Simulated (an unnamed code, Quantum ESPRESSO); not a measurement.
**Bilayer T-MoS2: surface electronic structure**

Aim: the bands that angle-resolved photoemission would see on bilayer T-MoS2, and the vacuum level.

Main program and level: the unnamed code and Quantum ESPRESSO 7.5; DFT, LDA, plane-wave PAW, default files, scalar-relativistic, in the first sound run; inputs show where later runs differ.

Report form: the programs' logs are mostly left out.

The database entry behind the starting cell has ideal inner coordinates that were not refined, so it need not match the best structure at ambient conditions.

## Step 1: The structure

It takes space group R-3m (No. 166, trigonal). Conventional cell: a = 3.171 Å, b = 3.171 Å, c = 18.345 Å, α = 90.00°, β = 90.00°, γ = 120.00°. Nearest to Mo lie 6 S at 2.39 Å. Nearest to S lie 3 Mo at 2.39 Å. Farther neighbours and most contacts between anions are not listed.

## Step 2: The crystal that the slab is cut from

The crystal itself, as given and without relaxation, is the reference for what the surface changes.

The input, input.yaml:

```yaml
crystal:
  lattice:
    - [1.5855, 0.9153888518, 6.1149966667]
    - [-1.5855, 0.9153888518, 6.1149966667]
    - [0.0, -1.8307777036, 6.1149966667]
  atoms:
    - { symbol: Mo, position: [0.0, 0.0, 0.0] }
    - { symbol: S, position: [0.25, 0.25, 0.25] }
    - { symbol: S, position: [0.75, 0.75, 0.75] }
kpoints:
  mp_grid: { grid: [10, 10, 10] }
scf:
  occupations: { method: fermi_dirac, width: 0.02 }
  n_extra_bands: 12
hamiltonian:
  xc: lda
  pseudopotentials: { kind: paw }
output:
  forces: true
  stress: true
  efg: { contact_densities: true }
  dos:
    projected: true
    de: 0.05
    e_range: [-30, 12]
    nscf_kmesh: { grid: [14, 14, 14] }
```

On the command line:

```bash
> dft run input.yaml --threads 8 --pin off --max-ram 14336MiB --backend cpu --events-out ev --progress --plain --runs-dir out
```

Elapsed: 5.5 s, on 8 threads of Arm Neoverse N1, shared host; peak memory 0.53 GiB; 36 s of CPU time.

Numbers from this step:

```yaml
free_energy: -6584.0415 eV
energy_at_zero_smearing: -6584.0410 eV
smearing_term_ts: 9.43e-4 eV
fermi_energy: 11.01 eV
symmetry_operations: 12
pressure: 0.07583 GPa
zero_of_energy: Fermi level
share_of_occupied_states_in_no_projected_shell: 0.011 of the occupied states in the window
dos_at_the_fermi_level: 1.101 states/eV/cell
```

The DOS has structure finer than the step of the table below, so its rows give means over 1 eV, whole bins alone (the curve runs from -16.6 to 11.3 eV). Peaks (eV: height): total -13.4: 4.79, -5.8: 4.03, -4.1: 6.02, 1.6: 4.12; S 3p -5.8: 2.61, -4.6: 1.86, -4.1: 3.08, -2.8: 2.18; Mo 4d -5.8: 1.23, -4.1: 2.61, 1.0: 2.56, 1.6: 3.24; S 3s -13.4: 3.66, -12.7: 2.61; Mo 5p* 7.7: 1.79, 8.9: 2.65, 9.8: 3.13, 10.9: 2.29.

* holds the states left over by the projection beside any projected weight of its own. DOS against E, zero at the Fermi level; means over each step; values in states/eV/cell:

```csv
E (eV),total,S 3p,Mo 4d,S 3s,Mo 5p*,Mo 5s
-16,0,0,0,0,0,0
-15,0.244,0.00579,7.5e-4,0.138,0.00100,0.0985
-14,1.16,0.0398,0.0928,0.853,0.0114,0.162
-13,2.59,0.0608,0.338,2.10,0.0258,0.0676
-12,0.00330,8.2e-5,2.2e-5,0.00312,5.2e-5,1.1e-5
-11,0,0,0,0,0,0
-10,0,0,0,0,0,0
-9,0,0,0,0,0,0
-8,0,0,0,0,0,0
-7,0.619,0.368,0.192,0.0130,0.00691,0.0394
-6,2.46,1.57,0.747,0.0505,0.0402,0.0527
-5,2.34,1.38,0.784,0.0908,0.0449,0.0416
-4,2.86,1.58,1.09,0.120,0.0497,0.0237
-3,2.26,1.63,0.468,0.0876,0.0552,0.0158
-2,1.58,1.03,0.480,0.0308,0.0345,0.00510
-1,1.50,0.609,0.826,0.0223,0.0328,0.00668
0,1.44,0.676,0.711,0.0104,0.0293,0.00914
1,2.25,0.605,1.58,0.00975,0.0310,0.0309
2,1.10,0.274,0.732,0.0170,0.0544,0.0239
3,2.11,0.954,0.930,0.0739,0.149,0.00413
4,1.27,0.462,0.540,0.0946,0.141,0.0319
5,0.336,0.0829,0.0811,0.0146,0.124,0.0339
6,0.853,0.0600,0.0468,0.0256,0.582,0.139
7,1.86,0.110,0.0523,0.0571,1.34,0.299
8,2.18,0.128,0.0568,0.0828,1.64,0.270
9,2.12,0.0506,0.0393,0.0141,1.95,0.0608
10,2.54,0.0477,0.0316,0.0115,2.38,0.0659
```

The spectra weight each projected shell by its atomic cross section (Dirac–Hartree–Slater) and angular factor, for unpolarised light with the analyser at 54.7° from the beam. Broadening, on top of any smearing of the DOS itself: a Gaussian of 0.6 eV and a Lorentzian of 0.05 eV plus 0.03 times the binding energy (full widths), Fermi edge at 300 K. Curves are cut 10 eV under the photon energy, above any shell that the free atom's threshold puts out of reach, or at the lower edge of the window: 11.2 eV at 21.2 eV, 16.6 eV at 150 eV, 16.6 eV at 1253.6 eV, 16.6 eV at 1486.7 eV and 16.6 eV at 5414.7 eV. Dipole terms alone, which is rough above 3 keV; no background, satellites or final-state effects.

How the area divides among the shells (%):

```csv
shell,21.2 eV,150 eV,1253.6 eV,1486.7 eV,5414.7 eV
Mo 5s,0.0,0.4,0.9,1.1,3.6
Mo 4d,72.7,22.7,44.9,43.3,23.6
S 3s,0.0,21.5,31.3,34.0,60.5
S 3p,27.2,55.3,22.7,21.3,11.9
```

At the Fermi level the DOS is 1.10 states/eV a cell, and on the broadened curves S 3p holds 50 % of the total there.

## Step 3: Relaxing the atoms

System of this step: MoS2. The cell holds 6 atoms: 4 S and 2 Mo. Its edges and angles: a = 3.171 Å, b = 3.171 Å, c = 24.172 Å, α = 90.0°, β = 90.0°, γ = 120.0°. It derives from MoS2. How the cell was made: sheets cut from a layered crystal; 2 sheets. Regions: L1, 1 atom (1 S); L2, 1 atom (1 Mo); L3, 1 atom (1 S); rest, 3 atoms (2 S and 1 Mo). Vacuum lies along c.

The cut or typed positions aren't at rest, and spectra shift with geometry, so the relaxation comes first. A dispersion term is on, which sets the spacing of the sheets. Its parameters are those fitted for PBE, a rough choice beside LDA, which binds strongly by itself.

The input, input.yaml:

```yaml
crystal:
  lattice:
    - [3.171, 0.0, 0.0]
    - [-1.5855, 2.746166555, 0.0]
    - [0.0, 0.0, 24.172495]
  atoms:
    - { symbol: S, position: [0.0, 0.0, 0.689730001] }
    - { symbol: Mo, position: [0.333333333, 0.666666667, 0.626486667] }
    - { symbol: S, position: [0.666666667, 0.333333333, 0.563243334] }
    - { symbol: S, position: [0.333333333, 0.666666667, 0.436756666] }
    - { symbol: Mo, position: [0.666666667, 0.333333333, 0.373513333] }
    - { symbol: S, position: [0.0, 0.0, 0.310269999] }
kpoints:
  mp_grid: { grid: [12, 12, 1] }
scf:
  occupations: { method: fermi_dirac, width: 0.02 }
  n_extra_bands: 8
hamiltonian:
  xc: lda
  pseudopotentials: { kind: paw }
  dispersion: d3bj
output:
  forces: true
  write_potential: true
  volumetric_format: []
relax:
  f_tol: 0.03
  max_steps: 45
  cell: { fix: [c, alpha, beta] }
```

Wall time 12 s (8 threads); peak memory 0.76 GiB; 83 s of CPU time.

Step by step:

```csv
step,energy less that of the first step (eV),largest force component (eV/Å),pressure (GPa),volume (Å³)
1,0.0000,0.6060,-1.44,210.50
2,-0.3156,0.2023,-0.89,194.97
3,-0.3286,0.1948,0.30,194.04
4,-0.3455,0.1308,0.44,194.37
5,-0.3476,0.0097,-0.01,194.88
6*,-0.3470,0.0097,-0.01,194.88
```

Relaxation steps marked * repeat the geometry before them on a plane-wave basis chosen anew for their cell, so energy and pressure can jump there.

The run keeps the 12 symmetry operations that it works with, so distortions that break them were not tested.

```csv
cell as run,before,after,change
a (Å),3.171,3.051,-3.8 %
b (Å),3.171,3.051,-3.8 %
```

The atoms that moved most (Å, along periodic axes as changes of fractional coordinates times the final cell, across vacuum about the mean position):

```csv
atom,dx,dy,dz,length
S4,0.000,0.000,0.304,0.304
S3,0.000,0.000,-0.304,0.304
Mo5,0.000,0.000,0.215,0.215
Mo2,0.000,0.000,-0.215,0.215
S1,0.000,0.000,-0.139,0.139
S6,0.000,0.000,0.139,0.139
```

Final coordinates:

```cif
data_structure
_symmetry_space_group_name_H-M 'P 1'
_symmetry_Int_Tables_number 1
_cell_length_a 3.0511
_cell_length_b 3.0511
_cell_length_c 24.1725
_cell_angle_alpha 90.000
_cell_angle_beta 90.000
_cell_angle_gamma 120.000
_cell_volume 194.88
loop_
_atom_site_label
_atom_site_type_symbol
_atom_site_fract_x
_atom_site_fract_y
_atom_site_fract_z
_atom_site_occupancy
S1 S 0.00000 0.00000 0.68396 1
Mo2 Mo 0.33333 0.66667 0.61757 1
S3 S 0.66667 0.33333 0.55066 1
S4 S 0.33333 0.66667 0.44934 1
Mo5 Mo 0.66667 0.33333 0.38243 1
S6 S 0.00000 0.00000 0.31604 1
```

Numbers from this step:

| Quantity | Value |
| --- | --- |
| free energy | -13170.4735 eV |
| energy at zero smearing | -13170.4711 eV |
| smearing term TS | 0.004736 eV |
| Fermi energy | 3.547 eV |
| pressure | -0.009708 GPa |
| work function, upper face | 5.328 eV |
| work function, lower face | 5.328 eV |

The relaxation ends with a largest force component of 0.0097 eV/Å.

(Part 1 of 3 ends here.)

[Logs are printed without paths, hosts, clocks, repeated set-up lines and the standing remarks that a program may print on its own settings, such as how far it seeks lower states.]

[Hosts, paths, dates, database ids (printed as entryN), source tags and the programs' standing remarks are cut or masked in the printed files.]

[Maps of the electrostatic potential energy from the unnamed code leave out the sawtooth potential of an applied field or a dipole correction, so their vacuum need not be flat; work functions include it.]
